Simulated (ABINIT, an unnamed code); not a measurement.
# How the form of the self-energy moves the gap of SnS2 (Berndtite-2T)

How much does the gap of SnS2 (Berndtite-2T) depend on the approximation to the self-energy?

Main program and level: ABINIT 10.8.3; PBE and many-body steps on it, plane waves.

The database entry behind the starting cell differs from later determinations by our own check (c about 0.5 % short), so it need not match the best structure at ambient conditions.

**1. The starting structure**

Symmetry: P-3m1, No. 164, trigonal system. Conventional cell: a = 3.639 Å, b = 3.639 Å, c = 5.868 Å, α = 90.00°, β = 90.00°, γ = 120.00°. Nearest to Sn lie 6 S at 2.56 Å. Nearest to S lie 3 Sn at 2.56 Å. Farther neighbours and most contacts between anions are not listed.

The cell and positions come from the Crystallography Open Database and are kept as given unless a step says otherwise.

**2. Empty states on the mesh, 3×3×4 mesh, 457 bands**

This step: ABINIT 10.8.3; DFT, PBE, plane waves, norm-conserving pseudopotentials.

The sums over transitions need many empty states on a uniform mesh; this step solves for them.

Contents of run.abi:

```
acell 3*1.0 Angstrom
rprim 
  3.639000000016 -0.000000000004 0.000000000000
  -1.819500000005 3.151466444388 0.000000000000
  0.000000000000 0.000000000000 5.868000000000
ntypat 2
znucl 50 16
natom 3
typat 1 2 2
xred 
  0.000000000000 0.000000000000 0.000000000000
  0.333333333333 0.666666666667 0.250000000000
  0.666666666667 0.333333333333 0.750000000000
pp_dirpath "pseudos"
pseudos "Sn.upf, S.upf"
ecut 38
ngkpt 3 3 4
nshiftk 1
shiftk 0 0 0
kptopt 1
chksymbreak 0
irdden 1
istwfk *1
nband 457
prtvol 0
optdriver 6
gwr_task "HDIAGO"
paral_kgb 0
occopt 1
indata_prefix "in"
outdata_prefix "out"
tmpdata_prefix "tmp"
```

Command:

```
$ OMP_NUM_THREADS=1 mpirun -n 8 abinit run.abi > log
```

Output:

```text
.Version 10.8.3 of ABINIT. v10.8.2 released Aug 2026.

 Symmetries : space group P-3 m 1 (#164); Bravais hP (primitive hexag.)
[... echo of the input left out ...]
== DATASET  1 ==================================================================
-   mpi_nproc: 8, omp_nthreads: 1 (-1 if OMP is not activated)

--- !DatasetInfo
iteration_state: {dtset: 1, }
dimensions: {natom: 3, nkpt: 10, mband: 457, nsppol: 1, nspinor: 1, nspden: 1, mpw: 5155, }
cutoff_energies: {ecut:  38.0, pawecutdg:  -1.0, }
[...]
Indirect band gap semiconductor
 Fundamental gap:     1.733 (eV)
   VBM:     4.862 (eV) at k: [ 0.0000E+00,  0.0000E+00,  0.0000E+00]
   CBM:     6.594 (eV) at k: [-3.3333E-01,  0.0000E+00,  2.5000E-01]
 Direct gap:         1.967 (eV) at k: [ 0.0000E+00,  0.0000E+00,  0.0000E+00]

== END DATASET(S) ==============================================================
================================================================================

 -outvars: echo values of variables after computation  --------
           etotal      0.0000000000E+00
            nband         457
             nkpt          10
          spgroup         164
 [... the other variables as echoed above ...]

 Calculation completed.
```

Wall time 3.1 min (8 MPI ranks of Arm Neoverse V1, shared host); peak memory 12 GiB; 25 min of CPU time.

Numbers from this step:

```
gap                                                           : 1.733 eV
k of the valence top                                          : 0, 0, 0
k of the conduction bottom                                    : -0.3333, 0, 0.25
least direct gap                                              : 1.967 eV
k points computed                                             : 10
lowest point of the top converged band, above the valence top : 188.3102 eV
```

On this mesh the gap is 1.733 eV.

The density comes from a self-consistent run that is not shown.

**3. Screening, 3×3×4 mesh, 193 bands, screening to 176.9 eV**

The RPA dielectric matrix is built and inverted for each q.

This step: RPA screening on PBE, plane waves, norm-conserving pseudopotentials.

run.abi: that of step 2 with these lines changed.

```diff
@@ -21,10 +21,11 @@
 chksymbreak 0
-irdden 1
 istwfk *1
-nband 457
-prtvol 0
-optdriver 6
-gwr_task "HDIAGO"
-paral_kgb 0
 occopt 1
+irdwfk 1
+optdriver 3
+nband 193
+ecuteps 6.5
+inclvkb 2
+awtr 1
+symchi 1
 indata_prefix "in"
```

Output:

```text
.Version 10.8.3 of ABINIT. v10.8.2 released Aug 2026.

 Symmetries : space group P-3 m 1 (#164); Bravais hP (primitive hexag.)
[... echo of the input left out ...]
== DATASET  1 ==================================================================
-   mpi_nproc: 8, omp_nthreads: 1 (-1 if OMP is not activated)

--- !DatasetInfo
iteration_state: {dtset: 1, }
dimensions: {natom: 3, nkpt: 10, mband: 193, nsppol: 1, nspinor: 1, nspden: 1, mpw: 5155, }
cutoff_energies: {ecut:  38.0, pawecutdg:  -1.0, }
electrons: {nelect:   3.40000000E+01, charge:   0.00000000E+00, occopt:   1.00000000E+00, tsmear:   1.00000000E-02, }

 SCREENING: Calculation of the susceptibility and dielectric matrices

 Based on a program developped by R.W. Godby, V. Olevano, G. Onida, and L. Reining.
 Incorporated in ABINIT by V. Olevano, G.-M. Rignanese, and M. Torrent.
.Using double precision arithmetic ; gwpc =  8

[... cell and pseudopotentials left out ...]
--------------------------------------------------------------------------------

 ==== K-mesh for the wavefunctions ====
 Number of points in the irreducible wedge :    10
[... list of points left out ...]
 Together with 12 symmetry operations and time-reversal symmetry
 yields    36 points in the full Brillouin Zone.

 ==== Q-mesh for the screening function ====
 Number of points in the irreducible wedge :    10
[... list of points left out ...]
 Together with 12 symmetry operations and time-reversal symmetry
 yields    36 points in the full Brillouin Zone.

 setmesh: FFT mesh size selected  =    24x   24x   45
          total number of points  =        25920

 vcoul_init : cutoff-mode = AUXILIARY_FUNCTION
 q-points for optical limit:   1
     1)      0.000010    0.000020    0.000030

- screening: taking advantage of time-reversal symmetry
- Maximum band index for partially occupied states nbvw = 17
- Remaining bands to be divided among processors   nbcw = 176
- Number of bands treated by each node ~22

 Number of electrons calculated from density =   34.0000; Expected =   34.0000
 average of density, n =  0.074868
 r_s =    1.4719
 omega_plasma =   26.3939 [eV]

 calculating chi0 at frequencies [eV] :
  1    0.000000E+00    0.000000E+00
  2    0.000000E+00    2.639395E+01

--------------------------------------------------------------------------------
  q-point number  1        q = ( 0.000000, 0.000000, 0.000000) [r.l.u.]
--------------------------------------------------------------------------------
[... chi0 elements left out ...]
 For q-point:  0.000010 0.000020 0.000030
  dielectric constant =  10.8508
  dielectric constant without local fields =  12.6274

  Average fulfillment of the sum rule on Im[epsilon] for q-point    1 :     74.98  [%]
[... wings left out ...]
  q-point number  2        q = ( 0.333333, 0.000000, 0.000000) [r.l.u.]
--------------------------------------------------------------------------------
[... chi0 elements left out ...]
  Average fulfillment of the sum rule on Im[epsilon] for q-point    2 :     78.67  [%]

 [... 8 further q-points ...]
```

The job ended after 74 s (8 MPI ranks; peak memory 2.2 GiB; 9.9 min of CPU time).

Numbers from this step:

```yaml
eps_infinity_with_local_fields_on_this_mesh_along_the_program_s_q_direction: 10.85
the_same_without_local_fields: 12.63
plasma_frequency: 26.39 eV
plane_waves_in_the_screening_matrix: 373
```

Local fields lower ε∞ by 14 %. On a Γ-centred mesh this coarse the value itself is usually too large, while a short band sum pulls it down.

**4. G0W0, Godby-Needs plasmon pole**

The self-energy is evaluated for the states that the input lists, and the levels follow from it, in one-shot runs by the linearised quasiparticle equation.

This step: G0W0 on PBE, plane waves, norm-conserving pseudopotentials.

run.abi: that of step 3 with these lines changed.

```diff
@@ -24,8 +24,17 @@
 irdwfk 1
-optdriver 3
+optdriver 4
 nband 193
+gwcalctyp 0
+ecutsigx 38
+symsigma 1
+nkptgw 2
+kptgw 
+  0.0000000000 0.0000000000 0.0000000000
+  -0.3333333333 0.0000000000 0.2500000000
+bdgw 
+  15 19
+  16 19
 ecuteps 6.5
-inclvkb 2
-awtr 1
-symchi 1
+irdscr 1
+ppmodel 1
 indata_prefix "in"
```

Output:

```text
.Version 10.8.3 of ABINIT. v10.8.2 released Aug 2026.

 Symmetries : space group P-3 m 1 (#164); Bravais hP (primitive hexag.)
[... echo of the input left out ...]
== DATASET  1 ==================================================================
-   mpi_nproc: 8, omp_nthreads: 1 (-1 if OMP is not activated)

--- !DatasetInfo
iteration_state: {dtset: 1, }
dimensions: {natom: 3, nkpt: 10, mband: 193, nsppol: 1, nspinor: 1, nspden: 1, mpw: 5155, }
cutoff_energies: {ecut:  38.0, pawecutdg:  -1.0, }
electrons: {nelect:   3.40000000E+01, charge:   0.00000000E+00, occopt:   1.00000000E+00, tsmear:   1.00000000E-02, }

 SIGMA: Calculation of the GW corrections

 Based on a program developped by R.W. Godby, V. Olevano, G. Onida, and L. Reining.
 Incorporated in ABINIT by V. Olevano, G.-M. Rignanese, and M. Torrent.
.Using double precision arithmetic ; gwpc =  8

[... cell and pseudopotentials left out ...]
--------------------------------------------------------------------------------

 ==== K-mesh for the wavefunctions ====
 Number of points in the irreducible wedge :    10
[... list of points left out ...]
 Together with 12 symmetry operations and time-reversal symmetry
 yields    36 points in the full Brillouin Zone.

 ==== Q-mesh for screening function ====
 Number of points in the irreducible wedge :    10
[... list of points left out ...]
 Together with 12 symmetry operations and time-reversal symmetry
 yields    36 points in the full Brillouin Zone.

 vcoul_init : cutoff-mode = AUXILIARY_FUNCTION
 q-points for optical limit:   1
     1)      0.000010    0.000020    0.000030
 setmesh: FFT mesh size selected  =    36x   36x   64
          total number of points  =        82944

 Number of electrons calculated from density =   34.0000; Expected =   34.0000
 average of density, n =  0.074868
 r_s =    1.4719
 omega_plasma =   26.3939 [eV]

 === KS Band Gaps ===
  >>>> For spin  1
   Minimum direct gap =   1.9668 [eV], located at k-point      :   0.0000  0.0000  0.0000
   Fundamental gap    =   1.7326 [eV], Top of valence bands at :   0.0000  0.0000  0.0000
                                       Bottom of conduction at :  -0.3333  0.0000  0.2500
 SIGMA fundamental parameters:
 PLASMON POLE MODEL  1
 number of plane-waves for SigmaX                 5155
 number of plane-waves for SigmaC and W            373
 number of plane-waves for wavefunctions          5155
 number of bands                                   193
 number of independent spin polarizations            1
 number of spinorial components                      1
 number of k-points in IBZ                          10
 number of q-points in IBZ                          10
 number of symmetry operations                      12
 number of k-points in BZ                           36
 number of q-points in BZ                           36
 number of frequencies for dSigma/dE                 9
 frequency step for dSigma/dE [eV]                0.25
 number of omega for Sigma on real axis              0
 max omega for Sigma on real axis  [eV]           0.00
 zcut for avoiding poles [eV]                     0.10

 EPSILON^-1 parameters (SCR file):
 dimension of the eps^-1 matrix on file            373
 dimension of the eps^-1 matrix used               373
 number of plane-waves for wavefunctions          5155
 number of bands                                   193
 number of q-points in IBZ                          10
 number of frequencies                               2
 number of real frequencies                          1
 number of imag frequencies                          1

 matrix elements of self-energy operator (all in [eV])

 Perturbative Calculation

--- !SelfEnergy_ee
iteration_state: {dtset: 1, }
kpoint     : [   0.000,    0.000,    0.000, ]
spin       : 1
KS_gap     :    1.967
QP_gap     :    2.990
Delta_QP_KS:    1.023
data: !SigmaeeData |
     Band     E0 <VxcDFT>   SigX SigC(E0)      Z dSigC/dE  Sig(E)    E-E0       E
       15   4.476 -13.684 -16.146   1.769   0.775  -0.290 -14.222  -0.538   3.938
       16   4.476 -13.684 -16.146   1.769   0.775  -0.290 -14.222  -0.538   3.938
       17   4.862 -13.525 -15.648   1.427   0.780  -0.282 -14.068  -0.543   4.319
       18   6.828 -13.105  -9.127  -3.382   0.804  -0.243 -12.625   0.480   7.308
       19   8.516 -10.945  -6.271  -4.123   0.814  -0.228 -10.497   0.448   8.964

--- !SelfEnergy_ee
iteration_state: {dtset: 1, }
kpoint     : [  -0.333,    0.000,    0.250, ]
spin       : 1
KS_gap     :    2.150
QP_gap     :    3.179
Delta_QP_KS:    1.029
data: !SigmaeeData |
     Band     E0 <VxcDFT>   SigX SigC(E0)      Z dSigC/dE  Sig(E)    E-E0       E
       16   4.028 -13.011 -15.554   1.775   0.779  -0.283 -13.609  -0.599   3.429
       17   4.444 -13.515 -15.948   1.719   0.776  -0.288 -14.069  -0.555   3.889
       18   6.594 -12.705  -8.907  -3.207   0.803  -0.245 -12.230   0.475   7.069
       19   9.768 -11.195  -6.414  -4.215   0.807  -0.239 -10.738   0.457  10.225

== END DATASET(S) ==============================================================
================================================================================

 -outvars: echo values of variables after computation  --------
           etotal      0.0000000000E+00
            nband         193
             nkpt          10
          spgroup         164
 [... the other variables as echoed above ...]

 Calculation completed.
```

It took 27 s on 8 MPI ranks; peak memory 2.2 GiB; 3.7 min of CPU time.

This step gave:

| Property | Result |
| --- | --- |
| G0W0 gap on the points computed | 2.75 eV |
| starting gap on the mesh | 1.733 eV |
| k of the valence top | 0, 0, 0 |
| k of the conduction bottom | -0.3333, 0, 0.25 |
| Z at the valence top | 0.78 |
| Z at the conduction bottom | 0.803 |
| least direct G0W0 gap on the computed points | 2.989 eV |

The gap on the mesh goes from 1.73 eV to 2.75 eV, a correction of +1.02 eV.

**5. G0W0, Engel-Farid plasmon pole**

run.abi: that of step 4 with these lines changed.

```diff
@@ -38,3 +38,3 @@
 irdscr 1
-ppmodel 1
+ppmodel 4
 indata_prefix "in"
```

Output:

```text
.Version 10.8.3 of ABINIT. v10.8.2 released Aug 2026.

 Symmetries : space group P-3 m 1 (#164); Bravais hP (primitive hexag.)
[... echo of the input left out ...]
== DATASET  1 ==================================================================
-   mpi_nproc: 8, omp_nthreads: 1 (-1 if OMP is not activated)

--- !DatasetInfo
iteration_state: {dtset: 1, }
dimensions: {natom: 3, nkpt: 10, mband: 193, nsppol: 1, nspinor: 1, nspden: 1, mpw: 5155, }
cutoff_energies: {ecut:  38.0, pawecutdg:  -1.0, }
electrons: {nelect:   3.40000000E+01, charge:   0.00000000E+00, occopt:   1.00000000E+00, tsmear:   1.00000000E-02, }

 SIGMA: Calculation of the GW corrections

 Based on a program developped by R.W. Godby, V. Olevano, G. Onida, and L. Reining.
 Incorporated in ABINIT by V. Olevano, G.-M. Rignanese, and M. Torrent.
.Using double precision arithmetic ; gwpc =  8

[... cell and pseudopotentials left out ...]
--------------------------------------------------------------------------------

 ==== K-mesh for the wavefunctions ====
 Number of points in the irreducible wedge :    10
[... list of points left out ...]
 Together with 12 symmetry operations and time-reversal symmetry
 yields    36 points in the full Brillouin Zone.

 ==== Q-mesh for screening function ====
 Number of points in the irreducible wedge :    10
[... list of points left out ...]
 Together with 12 symmetry operations and time-reversal symmetry
 yields    36 points in the full Brillouin Zone.

 vcoul_init : cutoff-mode = AUXILIARY_FUNCTION
 q-points for optical limit:   1
     1)      0.000010    0.000020    0.000030
 setmesh: FFT mesh size selected  =    36x   36x   64
          total number of points  =        82944

 Number of electrons calculated from density =   34.0000; Expected =   34.0000
[...]
number of omega for Sigma on real axis              0
 max omega for Sigma on real axis  [eV]           0.00
 zcut for avoiding poles [eV]                     0.10

 EPSILON^-1 parameters (SCR file):
 dimension of the eps^-1 matrix on file            373
 dimension of the eps^-1 matrix used               373
 number of plane-waves for wavefunctions          5155
 number of bands                                   193
 number of q-points in IBZ                          10
 number of frequencies                               2
 number of real frequencies                          1
 number of imag frequencies                          1

 matrix elements of self-energy operator (all in [eV])

 Perturbative Calculation

--- !SelfEnergy_ee
iteration_state: {dtset: 1, }
kpoint     : [   0.000,    0.000,    0.000, ]
spin       : 1
KS_gap     :    1.967
QP_gap     :    2.956
Delta_QP_KS:    0.989
data: !SigmaeeData |
     Band     E0 <VxcDFT>   SigX SigC(E0)      Z dSigC/dE  Sig(E)    E-E0       E
       15   4.476 -13.684 -16.146   1.506   0.782  -0.279 -14.432  -0.748   3.728
       16   4.476 -13.684 -16.146   1.506   0.782  -0.279 -14.432  -0.748   3.728
       17   4.862 -13.525 -15.648   1.157   0.784  -0.276 -14.282  -0.757   4.105
[...]
--- !SelfEnergy_ee
iteration_state: {dtset: 1, }
kpoint     : [  -0.333,    0.000,    0.250, ]
spin       : 1
KS_gap     :    2.150
QP_gap     :    3.185
Delta_QP_KS:    1.035
data: !SigmaeeData |
     Band     E0 <VxcDFT>   SigX SigC(E0)      Z dSigC/dE  Sig(E)    E-E0       E
[...]
18   6.594 -12.705  -8.907  -3.466   0.809  -0.236 -12.436   0.269   6.863
       19   9.768 -11.195  -6.414  -4.422   0.816  -0.226 -10.903   0.293  10.061

== END DATASET(S) ==============================================================
================================================================================

 -outvars: echo values of variables after computation  --------
           etotal      0.0000000000E+00
            nband         193
             nkpt          10
          spgroup         164
 [... the other variables as echoed above ...]

 Calculation completed.
```

Wall time 13 s (8 MPI ranks); peak memory 1.9 GiB.

This step gave:

* G0W0 gap on the points computed: 2.758 eV
* starting gap on the mesh: 1.733 eV
* k of the valence top: 0, 0, 0
* k of the conduction bottom: -0.3333, 0, 0.25
* Z at the valence top: 0.784
* Z at the conduction bottom: 0.809
* least direct G0W0 gap on the computed points: 2.956 eV

Against G0W0 in ABINIT (3×3×4 mesh, 193 bands, screening to 176.9 eV, Godby-Needs plasmon pole), the gap moves by +0.008 eV.

(Part 1 of 2 ends here.)

[Paths, hosts, dates, memory and timing lines, banners, echoed tables and standing remarks are left out of the program output.]

[Logs are printed without paths, hosts, clocks, repeated set-up lines and the standing remarks that a program may print on its own settings, such as how far it seeks lower states.]

[Runs of the session that timed out or met a known fault of the program may be left out.]

[Hosts, paths, dates, database ids (printed as entryN), source tags and the programs' standing remarks are cut or masked in the printed files.]

[G0W0 gaps are taken among the corrected bands and points alone; a level outside them can change the order at an edge.]

[Where the unnamed code stands beside ABINIT at settings called matched, ABINIT's density can come from a denser mesh and the files from another edition; pairs whose starting gaps differed by over 0.03 eV were left out, so agreement reads better than it is.]
